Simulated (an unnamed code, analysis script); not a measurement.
## Easy axis and orbital moments of MnTlO2: cost of one run

unnamed code; unnamed-code DFT on spinors with self-consistent spin-orbit coupling, moments typed along an axis; PBE+U, PAW set soft_1; PAW set soft_1. The cell holds 4 atoms.

File input.yaml:

```yaml
crystal:
  lattice:
    - [3.610625, 0.0, 0.0]
    - [-1.805312, 3.126893, 0.0]
    - [0.0, 0.0, 6.983358]
  atoms:
    - { symbol: Mn, position: [0.0, 0.0, 0.5], spin: 4.4, spin_axis: [1.0, 0.0, 0.0] }
    - { symbol: Tl, position: [0.0, 0.0, 0.0] }
    - { symbol: O, position: [0.66666667, 0.33333333, 0.68330262] }
    - { symbol: O, position: [0.33333333, 0.66666667, 0.31669738] }
kpoints:
  mp_grid: { grid: [8, 8, 4] }
hamiltonian:
  xc: pbe
  hubbard:
    projectors: ortho-atomic
    sites: [{ species: Mn, l: d, u_eff: 4.0 }]
  noncollinear_xc: locally_collinear
  pseudopotentials: { kind: paw_fr, paw: { folder: soft_1 } }
scf:
  occupations: { method: fermi_dirac, width: 0.02 }
  max_iter: 120
  convergence: { dr2_threshold: 1.0e-08 }
basis:
  ecutwfc: 420.0
magnetization:
  noncollinear: true
  spin_orbit: true
output:
  hubbard: { sites: [{ species: Mn, l: d }] }
```

Started as:

```sh
$ dft run input.yaml --threads 1 --pin off --max-ram 2560MiB --backend cpu --events-out ev --progress --plain --runs-dir out
```

For reference, a run of the same kind (4 atoms, 35 k-points, 48 bands, 1,535 plane waves and two-component spinors; 14 SCF cycles) took 76 s and 0.76 GiB on the same hardware.

What time and memory should one allow on 1 thread of AMD EPYC 7R32 (Zen 2), shared host?

A cutoff of 420 eV is a sphere of radius 10.5 Å⁻¹, so a cell of 79 Å³ holds about V·G³/6π² = 1,541 plane waves. Symmetry cuts the 8×8×4 mesh from 256 to 78 points. The run has 78 k-points, 48 bands, 1,535 plane waves and two-component spinors. Taking the work of a cycle as k-points × spins × bands × plane waves, that is 2.2 times the reference, or 2.8 min at the reference's 14 cycles. The run needed as many. One copy of the wavefunctions takes 0.17 GiB at 16 bytes a coefficient, against 0.077 GiB in the reference; grids, projectors and work arrays come on top. Measured: about 2.5 min, with a peak of 1.1 GiB. The estimate holds within 25 %.

[Logs and program files are shortened in this print: banners, set-up blocks, solver, clock and traceback lines can be left out without a mark of their own.]

[Logs are printed without paths, hosts, clocks, repeated set-up lines and the standing remarks that a program may print on its own settings, such as how far it seeks lower states.]

[Hosts, paths, dates, database ids (printed as entryN), source tags and the programs' standing remarks are cut or masked in the printed files.]
